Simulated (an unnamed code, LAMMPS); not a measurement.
**What do other settings change for amorphous Ge (75 atoms)?**

Density of this cell: 5.08 g/cm³. The cell holds 75 atoms: 75 Ge. Cell: a = 12.122 Å, b = 12.122 Å, c = 12.122 Å, α = 90.0°, β = 90.0°, γ = 90.0°. 75 atoms (75 Ge) placed at random at 5.08 g/cm³, melted at 3500 K for 10 ps at fixed volume with the Tersoff potential (Tersoff, Phys. Rev. B 39, 5566 (1989)). Quenched from 3500 K to 700 K at 20 K/ps and fixed volume, held 5 ps.

Geometry: as built.

Reference run: Kohn-Sham DFT, PBE, PAW (set soft_2), plane waves (unnamed code), cutoff 420 eV, Γ point, fermi-dirac smearing of 0.05 eV.

| Property | Result |
| --- | --- |
| r.m.s. force component | 0.632 eV/Å |
| pressure | 2.351 GPa |
| spacing of highest filled and lowest empty level | 0.1059 eV |
| SCF cycles | 9 |
| time | 29 s on 4 threads of Intel Xeon Platinum 8488C (Sapphire Rapids), shared host |

**Question.** The same geometry is run again with each of these changes. How far do the results move, and how long does each run take?
- k-mesh 2×2×2
- functional r2SCAN (500 eV)
- cutoff 500 eV
- rPW86 exchange with PBE correlation+rVV10

Differences are against the plane-wave reference (Kohn-Sham DFT, PBE, PAW (set soft_2), plane waves), whose r.m.s. force component is 0.632 eV/Å. Energies are set beside the reference only for runs with its functional, potentials and electron count. The program adds a Pulay correction for the finite basis to its stress, so pressure follows the cutoff otherwise than in a code without one. Times are for 4 threads of Intel Xeon Platinum 8488C (Sapphire Rapids), shared host. The reference's time includes ELF and grids, which some other runs skip.

```csv
run,"Δ force, r.m.s. (meV/Å)",share of r.m.s. force (%),Δ energy (meV/atom),Δ pressure (GPa),cycles,time,host memory (GiB)
reference,-,-,-,-,9,29 s,3.1
k-mesh 2×2×2,114,18.0,-0.0154,-0.0725,9,4 min,7.5
functional r2SCAN (500 eV),89.6,14.2,-,-2.54,10,55 s,5.6
cutoff 500 eV,0.048,0.0076,-0.957,2.0e-4,9,25 s,3.7
rPW86 exchange with PBE correlation+rVV10,55.3,8.75,-,1.62,9,33 s,3.5
```

Among the changes of functional, dispersion, potentials or spin set against this reference, functional r2SCAN (500 eV) moves the forces most, by 90 meV/Å r.m.s. (14 %). Among numerical settings the force difference runs from 0.048 meV/Å (cutoff 500 eV) to 114 meV/Å (k-mesh 2×2×2). The tighter setting k-mesh 2×2×2 moves forces by 18 %, so the reference isn't converged in that respect. 

[Logs are printed without paths, hosts, clocks, repeated set-up lines and the standing remarks that a program may print on its own settings, such as how far it seeks lower states.]

[Hosts, paths, dates, database ids (printed as entryN), source tags and the programs' standing remarks are cut or masked in the printed files.]
